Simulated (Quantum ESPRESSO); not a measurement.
# Band extrema and thermoelectric coefficients of BaTe, part 2 of 5

Wanted: the gap, valleys, effective masses and constant-relaxation-time transport of BaTe.

Quantum ESPRESSO 7.5; DFT LDA, scalar-relativistic, plane waves, GBRV ultrasoft pseudopotentials.

So far, gap on the ground-state mesh (eV): step 2 (a first look on a coarse mesh) 0.709.

## Step 3: Relaxation

Gaps and masses hang on the geometry, which is therefore relaxed at this level first.

relax.in

```
 &control
    calculation='vc-relax',
    prefix='x',
    outdir='./tmp',
    pseudo_dir='./pseudo',
    tprnfor=.true.,
    tstress=.true.,
    forc_conv_thr=2.0d-05,
    etot_conv_thr=1.0d-07,
    nstep=40,
 /
 &system
    ibrav=0,
    nat=2,
    ntyp=2,
    ecutwfc=40.0,
    ecutrho=240.0,
    occupations='fixed',
    nbnd=10,
 /
 &electrons
    conv_thr=1.0d-11,
    mixing_beta=0.7,
    electron_maxstep=100,
 /
 &ions
 /
 &cell
    press_conv_thr=0.1,
 /
ATOMIC_SPECIES
 Ba    137.3270  Ba.upf
 Te    127.6000  Te.upf
CELL_PARAMETERS angstrom
     4.262466000    0.000000000    0.000000000
     0.000000000    4.262466000    0.000000000
     0.000000000    0.000000000    4.262466000
ATOMIC_POSITIONS crystal
 Ba     0.000000000   0.000000000   0.000000000
 Te     0.500000000   0.500000000   0.500000000
K_POINTS automatic
 6 6 6 0 0 0
```

The run is started by

```console
OMP_NUM_THREADS=1 mpirun -n 4 pw.x -nk 4 -in relax.in > relax.out
```

Log:

```text
[banner, memory and clock lines left out]
Program PWSCF v.7.5

     Message from routine setup:
     using ibrav=0 with symmetry is DISCOURAGED, use correct ibrav instead

     G-vector sticks info

     bravais-lattice index     =            0
     lattice parameter (alat)  =       8.0549  a.u.
     unit-cell volume          =     522.6120 (a.u.)^3
     number of atoms/cell      =            2
     number of atomic types    =            2
     number of electrons       =        16.00
     number of Kohn-Sham states=           10
     kinetic-energy cutoff     =      40.0000  Ry
     charge density cutoff     =     240.0000  Ry
     scf convergence threshold =      1.0E-11
     mixing beta               =       0.7000
     number of iterations used =            8  plain     mixing
     energy convergence thresh.=      1.0E-07
     force convergence thresh. =      2.0E-05
     press convergence thresh. =      1.0E-01
     Exchange-correlation= SLA  PZ   NOGX NOGC
                           (   1   1   0   0   0   0   0)
     nstep                     =           40

     celldm(1)=   8.054893  celldm(2)=   0.000000  celldm(3)=   0.000000
     celldm(4)=   0.000000  celldm(5)=   0.000000  celldm(6)=   0.000000

     crystal axes: (cart. coord. in units of alat)
               a(1) = (   1.000000   0.000000   0.000000 )
               a(2) = (   0.000000   1.000000   0.000000 )
               a(3) = (   0.000000   0.000000   1.000000 )

     reciprocal axes: (cart. coord. in units 2 pi/alat)
               b(1) = (  1.000000  0.000000  0.000000 )
               b(2) = (  0.000000  1.000000  0.000000 )
               b(3) = (  0.000000  0.000000  1.000000 )

     PseudoPot. # 1 for Ba read from file:
     ./pseudo/Ba.upf
     Pseudo is Ultrasoft + core correction, Zval = 10.0
     Using radial grid of  907 points,  7 beta functions with:
                l(1) =   0
                l(2) =   0
                l(3) =   1
                l(4) =   1
                l(5) =   2
                l(6) =   2
                l(7) =   3
     Q(r) pseudized with  6 coefficients,  rinner =    1.700   1.700   1.700
                                                       1.700   1.700   1.700
                                                       1.700

     PseudoPot. # 2 for Te read from file:
     ./pseudo/Te.upf
     Pseudo is Ultrasoft + core correction, Zval =  6.0
     Using radial grid of  891 points,  5 beta functions with:
                l(1) =   0
                l(2) =   0
                l(3) =   1
                l(4) =   1
                l(5) =   2
     Q(r) pseudized with  6 coefficients,  rinner =    1.800   1.800   1.800
                                                       1.800   1.800

     atomic species   valence    mass     pseudopotential
     Ba               10.00   137.32700     Ba( 1.00)
     Te                6.00   127.60000     Te( 1.00)

     48 Sym. Ops., with inversion, found

   Cartesian axes

     site n.     atom                  positions (alat units)
         1        Ba     tau(   1) = (   0.0000000   0.0000000   0.0000000  )
         2        Te     tau(   2) = (   0.5000000   0.5000000   0.5000000  )

     number of k points=    20
                       cart. coord. in units 2pi/alat
        k(    1) = (   0.0000000   0.0000000   0.0000000), wk =   0.0092593
        k(    2) = (   0.0000000   0.0000000   0.1666667), wk =   0.0555556
        k(    3) = (   0.0000000   0.0000000   0.3333333), wk =   0.0555556
        k(    4) = (   0.0000000   0.0000000  -0.5000000), wk =   0.0277778
        k(    5) = (   0.0000000   0.1666667   0.1666667), wk =   0.1111111
        k(    6) = (   0.0000000   0.1666667   0.3333333), wk =   0.2222222
        k(    7) = (   0.0000000   0.1666667  -0.5000000), wk =   0.1111111
        k(    8) = (   0.0000000   0.3333333   0.3333333), wk =   0.1111111
        k(    9) = (   0.0000000   0.3333333  -0.5000000), wk =   0.1111111
        k(   10) = (   0.0000000  -0.5000000  -0.5000000), wk =   0.0277778
        k(   11) = (   0.1666667   0.1666667   0.1666667), wk =   0.0740741
        k(   12) = (   0.1666667   0.1666667   0.3333333), wk =   0.2222222
        k(   13) = (   0.1666667   0.1666667  -0.5000000), wk =   0.1111111
        k(   14) = (   0.1666667   0.3333333   0.3333333), wk =   0.2222222
        k(   15) = (   0.1666667   0.3333333  -0.5000000), wk =   0.2222222
        k(   16) = (   0.1666667  -0.5000000  -0.5000000), wk =   0.0555556
[...]
Dense  grid:    32795 G-vectors     FFT dimensions: (  40,  40,  40)

     Smooth grid:    17845 G-vectors     FFT dimensions: (  36,  36,  36)

     Initial potential from superposition of free atoms

     starting charge      15.9871, renormalised to      16.0000

     negative rho (up, down):  9.754E-02 0.000E+00
     Starting wfcs are   17 randomized atomic wfcs

     per-process dynamical memory:    34.3 Mb

     Self-consistent Calculation

     iteration #  1     ecut=    40.00 Ry     beta= 0.70
     Davidson diagonalization with overlap
     ethr =  1.00E-02,  avg # of iterations =  2.2

     Threshold (ethr) on eigenvalues was too large:
     Diagonalizing with lowered threshold

     Davidson diagonalization with overlap
     ethr =  2.49E-04,  avg # of iterations =  2.2

     negative rho (up, down):  9.247E-02 0.000E+00

     total energy              =     -97.11960657 Ry
     estimated scf accuracy    <       0.03646570 Ry

     iteration #  2     ecut=    40.00 Ry     beta= 0.70
     Davidson diagonalization with overlap
     ethr =  2.28E-04,  avg # of iterations =  3.0

     negative rho (up, down):  9.135E-02 0.000E+00

     total energy              =     -97.12963177 Ry
     estimated scf accuracy    <       0.01112277 Ry

     iteration #  3     ecut=    40.00 Ry     beta= 0.70
     Davidson diagonalization with overlap
     ethr =  6.95E-05,  avg # of iterations =  2.4

     negative rho (up, down):  9.000E-02 0.000E+00

     total energy              =     -97.13158381 Ry
     estimated scf accuracy    <       0.00028483 Ry

     iteration #  4     ecut=    40.00 Ry     beta= 0.70
     Davidson diagonalization with overlap
     ethr =  1.78E-06,  avg # of iterations =  6.6

     negative rho (up, down):  9.000E-02 0.000E+00

     total energy              =     -97.13175588 Ry
     estimated scf accuracy    <       0.00044895 Ry

     iteration #  5     ecut=    40.00 Ry     beta= 0.70
     Davidson diagonalization with overlap
     ethr =  1.78E-06,  avg # of iterations =  2.0

     negative rho (up, down):  9.000E-02 0.000E+00

     total energy              =     -97.13179985 Ry
[...]
1.700

     PseudoPot. # 2 for Te read from file:
     ./pseudo/Te.upf
     Pseudo is Ultrasoft + core correction, Zval =  6.0
     Using radial grid of  891 points,  5 beta functions with:
                l(1) =   0
                l(2) =   0
                l(3) =   1
                l(4) =   1
                l(5) =   2
     Q(r) pseudized with  6 coefficients,  rinner =    1.800   1.800   1.800
[...]
atomic species   valence    mass     pseudopotential
     Ba               10.00   137.32700     Ba( 1.00)
     Te                6.00   127.60000     Te( 1.00)

     48 Sym. Ops., with inversion, found

   Cartesian axes

     site n.     atom                  positions (alat units)
         1        Ba     tau(   1) = (   0.0000000   0.0000000   0.0000000  )
         2        Te     tau(   2) = (   0.4837543   0.4837543   0.4837543  )

     number of k points=    20
                       cart. coord. in units 2pi/alat
[...]
k(   13) = (   0.1722637   0.1722637  -0.5167912), wk =   0.1111111
        k(   14) = (   0.1722637   0.3445275   0.3445275), wk =   0.2222222
        k(   15) = (   0.1722637   0.3445275  -0.5167912), wk =   0.2222222
        k(   16) = (   0.1722637  -0.5167912  -0.5167912), wk =   0.0555556
        k(   17) = (   0.3445275   0.3445275   0.3445275), wk =   0.0740741
        k(   18) = (   0.3445275   0.3445275  -0.5167912), wk =   0.1111111
        k(   19) = (   0.3445275  -0.5167912  -0.5167912), wk =   0.0555556
        k(   20) = (  -0.5167912  -0.5167912  -0.5167912), wk =   0.0092593

     Dense  grid:    29711 G-vectors     FFT dimensions: (  40,  40,  40)

     Smooth grid:    16279 G-vectors     FFT dimensions: (  32,  32,  32)

     Initial potential from superposition of free atoms

     starting charge      15.9871, renormalised to      16.0000

[...]
Starting wfcs are   17 randomized atomic wfcs

     per-process dynamical memory:    49.6 Mb

     Self-consistent Calculation

[...]
total energy              =     -97.13754553 Ry
[...]
iteration # 10     ecut=    40.00 Ry     beta= 0.70
     Davidson diagonalization with overlap
     ethr =  5.28E-12,  avg # of iterations =  4.6

[...]
total energy              =     -97.13754552 Ry
     estimated scf accuracy    <          7.8E-09 Ry

     iteration # 11     ecut=    40.00 Ry     beta= 0.70
     Davidson diagonalization with overlap
     ethr =  5.28E-12,  avg # of iterations =  4.0

[...]
total energy              =     -97.13754553 Ry
     estimated scf accuracy    <          4.9E-11 Ry

     iteration # 12     ecut=    40.00 Ry     beta= 0.70
     Davidson diagonalization with overlap
     ethr =  3.08E-13,  avg # of iterations =  3.2

     negative rho (up, down):  8.896E-02 0.000E+00

     total energy              =     -97.13754553 Ry
     estimated scf accuracy    <          3.5E-11 Ry

     iteration # 13     ecut=    40.00 Ry     beta= 0.70
     Davidson diagonalization with overlap
     ethr =  2.18E-13,  avg # of iterations =  1.9

     negative rho (up, down):  8.896E-02 0.000E+00

     total energy              =     -97.13754553 Ry
     estimated scf accuracy    <          8.1E-12 Ry

     iteration # 14     ecut=    40.00 Ry     beta= 0.70
     Davidson diagonalization with overlap
     ethr =  1.00E-13,  avg # of iterations =  2.3

     negative rho (up, down):  8.896E-02 0.000E+00

     total energy              =     -97.13754553 Ry
     estimated scf accuracy    <          1.9E-13 Ry

     iteration # 15     ecut=    40.00 Ry     beta= 0.70
     Davidson diagonalization with overlap
     ethr =  1.00E-13,  avg # of iterations =  1.0

     negative rho (up, down):  8.896E-02 0.000E+00

     total energy              =     -97.13754553 Ry
     estimated scf accuracy    <          5.7E-13 Ry

     iteration # 16     ecut=    40.00 Ry     beta= 0.70
     Davidson diagonalization with overlap
     ethr =  1.00E-13,  avg # of iterations =  1.0

     negative rho (up, down):  8.896E-02 0.000E+00

     total energy              =     -97.13754553 Ry
     estimated scf accuracy    <          1.3E-13 Ry

     iteration # 17     ecut=    40.00 Ry     beta= 0.70
     Davidson diagonalization with overlap
     ethr =  1.00E-13,  avg # of iterations =  1.0

     negative rho (up, down):  8.896E-02 0.000E+00

     End of self-consistent calculation

[...]
k = 0.0000 0.0000 0.3445 (  2028 PWs)   bands (ev):

[...]
k = 0.0000 0.0000-0.5168 (  2040 PWs)   bands (ev):

[...]
k = 0.0000 0.1723 0.1723 (  2011 PWs)   bands (ev):

[...]
k = 0.0000 0.1723 0.3445 (  2024 PWs)   bands (ev):

[...]
k = 0.0000 0.1723-0.5168 (  2022 PWs)   bands (ev):

[...]
k = 0.0000 0.3445 0.3445 (  2011 PWs)   bands (ev):

[...]
k = 0.0000 0.3445-0.5168 (  2032 PWs)   bands (ev):

[...]
k = 0.0000-0.5168-0.5168 (  2048 PWs)   bands (ev):

[...]
k = 0.1723 0.1723 0.1723 (  2028 PWs)   bands (ev):

[...]
k = 0.1723 0.1723 0.3445 (  2020 PWs)   bands (ev):

[...]
k = 0.1723 0.1723-0.5168 (  2006 PWs)   bands (ev):

   -19.7339  -5.4583  -4.8351  -4.8016  -1.7229   4.9454   6.2999   7.2996
    10.0856  11.1165

          k = 0.1723 0.3445 0.3445 (  2016 PWs)   bands (ev):

   -19.7246  -5.2239  -5.1131  -4.8015  -1.8204   5.5587   5.9154   6.8655
    10.1739  11.3224

          k = 0.1723 0.3445-0.5168 (  2032 PWs)   bands (ev):

   -19.7148  -5.3101  -5.0988  -4.7795  -1.8303   5.4064   5.7886   7.0375
     9.8751  11.1590

          k = 0.1723-0.5168-0.5168 (  2028 PWs)   bands (ev):

   -19.7051  -5.2294  -5.2294  -4.7610  -1.8950   5.6286   5.6286   6.8259
     9.5747  11.4554

          k = 0.3445 0.3445 0.3445 (  2028 PWs)   bands (ev):

   -19.7057  -5.1417  -5.0564  -5.0564  -1.7504   5.4425   5.4425   6.0713
    10.8568  11.4718

          k = 0.3445 0.3445-0.5168 (  2028 PWs)   bands (ev):

   -19.6962  -5.2159  -5.0581  -5.0274  -1.7169   5.1969   5.2275   5.9231
    11.0005  11.5818

          k = 0.3445-0.5168-0.5168 (  2016 PWs)   bands (ev):

   -19.6868  -5.1669  -5.1669  -5.0145  -1.6579   5.0677   5.0677   5.3851
    11.3728  12.4035

          k =-0.5168-0.5168-0.5168 (  2008 PWs)   bands (ev):

   -19.6776  -5.1348  -5.1348  -5.1348  -1.5237   4.8219   4.8219   4.8219
    13.0269  13.0269

     highest occupied, lowest unoccupied level (ev):     8.0830    8.5735

!    total energy              =     -97.13754553 Ry
     estimated scf accuracy    <          4.2E-15 Ry

     The total energy is the sum of the following terms:
     one-electron contribution =       0.22438529 Ry
     hartree contribution      =       6.79014033 Ry
     xc contribution           =     -42.28967115 Ry
     ewald contribution        =     -61.86240000 Ry

     convergence has been achieved in  17 iterations

     negative rho (up, down):  8.896E-02 0.000E+00

     Forces acting on atoms (cartesian axes, Ry/au):

     atom    1 type  1   force =     0.00000000    0.00000000    0.00000000
     atom    2 type  2   force =     0.00000000    0.00000000    0.00000000

     Total force =     0.000000     Total SCF correction =     0.000000

     Computing stress (Cartesian axis) and pressure

     negative rho (up, down):  8.896E-02 0.000E+00
          total   stress  (Ry/bohr**3)                   (kbar)     P=       -0.19
  -0.00000129   0.00000000   0.00000000           -0.19        0.00        0.00
   0.00000000  -0.00000129   0.00000000            0.00       -0.19        0.00
   0.00000000   0.00000000  -0.00000129            0.00        0.00       -0.19

     XML data file, charge density, pseudopotentials, collected wavefunctions
```

Run time: 33 s. Hardware: 4 MPI ranks of Intel Xeon Platinum 8488C (Sapphire Rapids), shared host; peak memory 0.13 GiB; 2.2 min of CPU time.

Step by step:

```tsv
step	energy less that of the first step (eV)	largest force (eV/Å)	volume (Å³)
1	0.0000	0.0000	77.44
2	-0.0235	0.0000	76.18
3	-0.0518	0.0000	74.31
4	-0.0762	0.0000	71.56
5	-0.0794	0.0000	69.99
6	-0.0794	0.0000	70.14
7	-0.0794	0.0000	70.14
8	-0.0780	0.0000	70.14
```

```tsv
conventional cell, symmetrised	before	after	change
a (Å)	4.262	4.124	-3.2 %
b (Å)	4.262	4.124	-3.2 %
c (Å)	4.262	4.124	-3.2 %
volume (Å³/atom)	38.72	35.07	-9.4 %
```

Final coordinates:

```
Ba Te
1.0
     4.12397    0.00000    0.00000
     0.00000    4.12397    0.00000
     0.00000    0.00000    4.12397
Ba Te
1 1
Direct
  0.00000 0.00000 0.00000
  0.50000 0.50000 0.50000
```

This step gave:

```yaml
free_energy: -1321.6236 eV
energy_per_atom: -660.8118 eV
volume_per_atom: 35.07 Å³
pressure: -0.019 GPa
gap_on_the_ground_state_mesh: 0.4905 eV
```

The cell shrank by 9.4 % in volume.

(Continued in part 3 of 5.)

[Launcher and loader lines and one remark on files are left out of these logs.]

[Logs are printed without paths, hosts, clocks, repeated set-up lines and the standing remarks that a program may print on its own settings, such as how far it seeks lower states.]

[Hosts, paths, dates, database ids (printed as entryN), source tags and the programs' standing remarks are cut or masked in the printed files.]
